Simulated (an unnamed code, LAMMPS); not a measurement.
## Squeezing and shearing glassy ZnIn2Ga2O7 (180 atoms)

Aim: relax glassy ZnIn2Ga2O7 (180 atoms), then change its volume and shape to read moduli from the stress.

Method: Kohn-Sham DFT, LDA, PAW (set soft_2), plane waves, in the unnamed code.

### 1. Set-up

The cell holds 180 atoms: 30 Ga, 30 In, 105 O and 15 Zn. Its edges and angles: a = 13.276 Å, b = 13.276 Å, c = 13.276 Å, α = 90.0°, β = 90.0°, γ = 90.0°. 180 atoms (30 Fe, 30 Sc, 105 O, 15 Zn) placed at random at 4.03 g/cm³, melted at 4500 K for 20 ps at fixed volume with the Morse and Coulomb pair potential with partial charges (Pedone, Malavasi, Menziani, Cormack and Segre, J. Phys. Chem. B 110, 11780 (2006)). Quenched from 4500 K to 300 K at 20 K/ps and fixed volume, held 5 ps. Then Fe was replaced by Ga, Sc was replaced by In (the potential has no terms for the new elements, so the cell is a start for a DFT relaxation).

What the set-up can't give: The quench rate of 20 K/ps is orders of magnitude faster than experiment, which tends to freeze in extra defects. The network of bonds at the start is that of the classical potential that made the cell, and needn't be the one that DFT or experiment would give. Only the Γ point is sampled.

### 2. Single point at the start

A single point comes first, to see the forces before anything moves.

Input file input.yaml:

```yaml
crystal:
  lattice:
    - [13.2759, 0.0, 0.0]
    - [0.0, 13.2759, 0.0]
    - [0.0, 0.0, 13.2759]
  atoms:
    - { symbol: Ga, position: [0.27612, 0.63669, 0.78001] }
    - { symbol: Ga, position: [0.48126, 0.07244, 0.87982] }
    - { symbol: Ga, position: [0.3038, 0.8688, 0.16744] }
    - { symbol: Ga, position: [0.03552, 0.01, 0.90858] }
    - { symbol: Ga, position: [0.82891, 0.24667, 0.07919] }
    - { symbol: Ga, position: [0.36248, 0.66428, 0.0074] }
    - { symbol: Ga, position: [0.50838, 0.8877, 0.02698] }
    - { symbol: Ga, position: [0.09134, 0.82564, 0.74806] }
    - { symbol: Ga, position: [0.66898, 0.10374, 0.68489] }
    - { symbol: Ga, position: [0.71142, 0.89137, 0.50691] }
    - { symbol: Ga, position: [0.31902, 0.9054, 0.39054] }
    - { symbol: Ga, position: [0.88818, 0.0709, 0.24287] }
    - { symbol: Ga, position: [0.09277, 0.11729, 0.36388] }
    - { symbol: Ga, position: [0.51909, 0.01884, 0.46027] }
    - { symbol: Ga, position: [0.25907, 0.05151, 0.98266] }
    - { symbol: Ga, position: [0.26844, 0.23867, 0.1861] }
    - { symbol: Ga, position: [0.50475, 0.92583, 0.66348] }
    - { symbol: Ga, position: [0.70442, 0.00492, 0.30921] }
    - { symbol: Ga, position: [0.91293, 0.87792, 0.33986] }
    - { symbol: Ga, position: [0.96895, 0.70089, 0.14815] }
    - { symbol: Ga, position: [0.80301, 0.09292, 0.89826] }
    - { symbol: Ga, position: [0.69307, 0.74461, 0.70616] }
    - { symbol: Ga, position: [0.16929, 0.81981, 0.97622] }
    - { symbol: Ga, position: [0.72982, 0.69887, 0.31392] }
    - { symbol: Ga, position: [0.60856, 0.69393, 0.0929] }
    - { symbol: Ga, position: [0.04226, 0.22808, 0.87391] }
    - { symbol: Ga, position: [0.51828, 0.77865, 0.46664] }
    - { symbol: Ga, position: [0.52047, 0.87956, 0.26184] }
    - { symbol: Ga, position: [0.89523, 0.41721, 0.92738] }
    - { symbol: Ga, position: [0.88185, 0.30682, 0.32611] }
    - { symbol: In, position: [0.69689, 0.58616, 0.50085] }
    - { symbol: In, position: [0.40698, 0.372, 0.33919] }
    [... 142 atom lines left out ...]
    - { symbol: Zn, position: [0.08335, 0.61396, 0.93945] }
    - { symbol: Zn, position: [0.21262, 0.64026, 0.16131] }
    - { symbol: Zn, position: [0.81684, 0.61438, 0.97758] }
    - { symbol: Zn, position: [0.58272, 0.56008, 0.88196] }
    - { symbol: Zn, position: [0.62654, 0.39198, 0.68126] }
    - { symbol: Zn, position: [0.84646, 0.91036, 0.74309] }
kpoints:
  mp_grid: { grid: [1, 1, 1] }
hamiltonian:
  xc: lda
scf:
  occupations: { method: fermi_dirac, width: 0.05 }
output:
  forces: true
```

Command:

```bash
$ dft run input.yaml --threads 16 --pin off --max-ram 31232MiB --backend cpu --events-out ev --progress --plain --runs-dir out
```

What it wrote:

```text
Engine: dft, aarch64-unknown-linux-gnu
Pseudopotentials: kind: paw
Pseudopotential: Ga, paw, valence charge 13, recommended cutoff 420 eV (normal), Ga.paw
Pseudopotential: In, paw, valence charge 13, recommended cutoff 420 eV (normal), In.paw
Pseudopotential: O, paw, valence charge 6, recommended cutoff 420 eV (normal), O.paw
Pseudopotential: Zn, paw, valence charge 12, recommended cutoff 420 eV (normal), Zn.paw
[... 3 lines on functional and potentials left out ...]
Crystal: 180 atoms, lattice volume = 2339.871 Å³
Basis set: ecut = 420 eV, 45817 PW (Γ)
Bands: 975, of which v1, the nominal top of the filled ones, is band 795 counted from 1 (794 counted from 0)
Symmetry: 1 space group operations
Space group: P1 (ITA 1), of the structure as read, at distance tolerance 1.3e-4 Å
k-points: 1
[... 13 lines on functional and potentials left out ...]
Initial density: superposition of atomic densities (neutral atoms: chi_scale 0, normalization atom), corrected by the library's trained network
Initial wavefunctions: pseudopotential atomic-orbital guess
Functional: x = slater, c = lda
SCF iter   1: F=—  HF=-381925.152999 eV  |F-HF|=—  |Δ(HF+E_count)|=         —  Δρ=1.91e-2  dr2=7.51e0  ethr=1.77e-3  ⟨swp⟩=5.0  Hψ=3258  notcnv=0  defer=167
preconditioner: auto → LDOS  [insulator: Δε(μ)=0.300 eV  Ē_g=15.243 eV  σ=0.050 eV  W_gap=0.90  n_scr=690 (ndim 8)  ℏωp=30.6 eV  f_vac=0.085  D(μ)=4.44/eV (n_scr^D=6)  ε∞_Penn≈5.0  β→1.0]
SCF iter   2: F=—  HF=-381927.772078 eV  |F-HF|=—  |Δ(HF+E_count)|=    2.62e0  Δρ=3.05e-2  dr2=1.68e1  ethr=4.72e-4  ⟨swp⟩=3.0  Hψ=1930  notcnv=0  defer=173  recentre
preconditioner: auto → Resta (q_TF=auto, 2.558 Å⁻¹)  ε∞=5.0  [insulator: Δε(μ)=0.624 eV  Ē_g=15.376 eV  σ=0.050 eV  W_gap=1.00  n_scr=690 (ndim 8)  ℏωp=30.6 eV  f_vac=0.078  D(μ)=0.19/eV (n_scr^D=0)  ε∞_Penn≈5.0  β→0.5]
SCF iter   3: F=—  HF=-381923.114772 eV  |F-HF|=—  |Δ(HF+E_count)|=    4.66e0  Δρ=2.21e-3  dr2=7.87e-2  ethr=4.72e-4  ⟨swp⟩=2.0  Hψ=1604  notcnv=0  defer=173
SCF iter   4: F=—  HF=-381923.090830 eV  |F-HF|=—  |Δ(HF+E_count)|=   2.39e-2  Δρ=1.05e-3  dr2=2.03e-2  ethr=4.95e-6  ⟨swp⟩=2.0  Hψ=1752  notcnv=0  defer=119
automatic band count: iteration 4 solves 921 bands in place of 975: the levels show a gap, and the empty bands left out lie too high to hold charge; the band table lists the bands solved (type scf.n_extra_bands for more)
SCF iter   5: F=—  HF=-381923.085547 eV  |F-HF|=—  |Δ(HF+E_count)|=   5.28e-3  Δρ=3.30e-4  dr2=2.81e-3  ethr=1.28e-6  ⟨swp⟩=2.0  Hψ=1494  notcnv=0  defer=119
SCF iter   6: F=—  HF=-381923.084980 eV  |F-HF|=—  |Δ(HF+E_count)|=   5.67e-4  Δρ=1.42e-4  dr2=5.73e-4  ethr=1.77e-7  ⟨swp⟩=2.0  Hψ=1498  notcnv=0  defer=119
SCF iter   7: F=—  HF=-381923.084925 eV  |F-HF|=—  |Δ(HF+E_count)|=   5.48e-5  Δρ=6.75e-5  dr2=1.41e-4  ethr=3.60e-8  ⟨swp⟩=2.0  Hψ=1501  notcnv=0  defer=119
SCF iter   8: F=—  HF=-381923.084913 eV  |F-HF|=—  |Δ(HF+E_count)|=   1.21e-5  Δρ=3.14e-5  dr2=3.11e-5  ethr=8.84e-9  ⟨swp⟩=2.0  Hψ=1504  notcnv=0  defer=119
SCF iter   9: F=—  HF=-381923.086089 eV  |F-HF|=—  |Δ(HF+E_count)|=   1.18e-3  Δρ=1.03e-5  dr2=3.32e-6  ethr=1.95e-9  ⟨swp⟩=2.0  Hψ=1500  notcnv=0  defer=119
SCF iter  10: F=—  HF=-381923.086089 eV  |F-HF|=—  |Δ(HF+E_count)|=   3.70e-7  Δρ=6.59e-6  dr2=1.27e-6  ethr=2.09e-10  ⟨swp⟩=2.0  Hψ=1597  notcnv=0  defer=119
SCF iter  11: F=—  HF=-381923.086089 eV  |F-HF|=—  |Δ(HF+E_count)|=   4.35e-8  Δρ=3.14e-6  dr2=3.27e-7  ethr=8.01e-11  ⟨swp⟩=2.0  Hψ=1597  notcnv=0  defer=119
SCF iter  12: F=—  HF=-381923.086089 eV  |F-HF|=—  |Δ(HF+E_count)|=   1.04e-7  Δρ=2.46e-6  dr2=1.57e-7  ethr=6.29e-12  ⟨swp⟩=4.0  Hψ=3206  notcnv=0
SCF iter  13: F=-381923.086089 eV  HF=-381923.086089 eV  |F-HF|=9.84e-9  |Δ(HF+E_count)|=   9.78e-9  Δρ=1.01e-6  dr2=3.11e-8  ethr=6.29e-12  ⟨swp⟩=4.0  Hψ=3108  notcnv=0
SCF 1 converged in 13 iterations: F = -381923.086089 eV  dr2 = 3.11e-8
  greatest PAW one-centre occupation: 0.998 electrons in one spin orbital (limit 2), on the Ga atom at site 13 (counted from 0), in its partial waves of l = 2
SCF converged after 13 iterations
Free energy (F): -381923.086089 eV
Harris-Foulkes:  -381923.086089 eV  (|F-HF|=9.84e-9)
Internal energy: -381923.072886 eV  (E = F + TS)
E sigma→0 (E₀):  -381923.079488 eV
Entropy (-TS):   -0.013203 eV (-0.073 meV/atom)
Fermi energy:    7.147953 eV
--- Per-component energies (eV) ---
  E_band       = -2937.610401
  E_kinetic    = 30953.309440
  E_local      = -170273.384912  (includes V_loc(G=0)·N_el)
  E_nonlocal   = 38819.768424
  E_hartree    = 72448.401615
  E_xc         = -17919.736601
  E_vxc        = -15154.740245  (∫ρ·V_xc dr)
  E_paw        = -220136.091647  (= ΣΔE_a)
  E_vpaw       = -32179.620026  (= ΣTr[D̂ρ^β])
  E_aug_tail   = 0.250054  (compensation charges beyond the density's cutoff)
  E_ewald      = -115909.513624
  E_core_change = 93.924365  (= ΣΔE_core)
  E_smearing   = -0.013203  (= −TS)
  E_closure    = -0.000000  (closes the sum)
  Σ components = -381923.086089   (vs F -381923.086089, Δ=0.00e0)
--- Forces (eV/Å), atoms counted from 1 ---
  atom   1  Ga    -0.18380467    -0.45402203    -0.05753104
  atom   2  Ga    -1.02152320    -0.17077654    -0.54329767
  atom   3  Ga     0.06559908    -0.51760442    -0.53365737
  atom   4  Ga     0.66872785     0.63322662     0.58440388
  atom   5  Ga     0.21672630     0.23079415     0.00367387
  atom   6  Ga     0.66181911     0.09584785     0.25592696
  atom   7  Ga    -1.85606514     0.01238994     0.66933561
  atom   8  Ga    -1.52868794    -1.23522557    -0.28161390
  atom   9  Ga     0.52505256    -0.00508255     0.14389138
  atom  10  Ga     0.29572304     0.28700902     0.24985417
  atom  11  Ga     0.32352943     0.36887517    -0.22337403
  atom  12  Ga     0.85191366     0.93981758    -0.80164035
  atom  13  Ga     0.03762677     0.17826090    -0.91305686
  atom  14  Ga    -0.13422110     0.11498967    -0.70821886
[...]
atom 179  Zn     0.77351210     0.66710082    -0.90136071
  atom 180  Zn    -0.08961664     0.38602173    -0.53396263
  max |Σ_I F_I| component: 1.95e-4 eV/Å
```

Wall time 38 s (16 threads of Arm Neoverse V1, shared host); peak memory 5.1 GiB; 9.6 min of CPU time.

The column dr2 measures how far the density is from self-consistency, as an energy; F and HF (Harris–Foulkes) agree once it is small.

The r.m.s. force at the start is 0.70 eV/Å.

[end of part 1 of 4]

[Logs are printed without paths, hosts, clocks, repeated set-up lines and the standing remarks that a program may print on its own settings, such as how far it seeks lower states.]

[Hosts, paths, dates, database ids (printed as entryN), source tags and the programs' standing remarks are cut or masked in the printed files.]
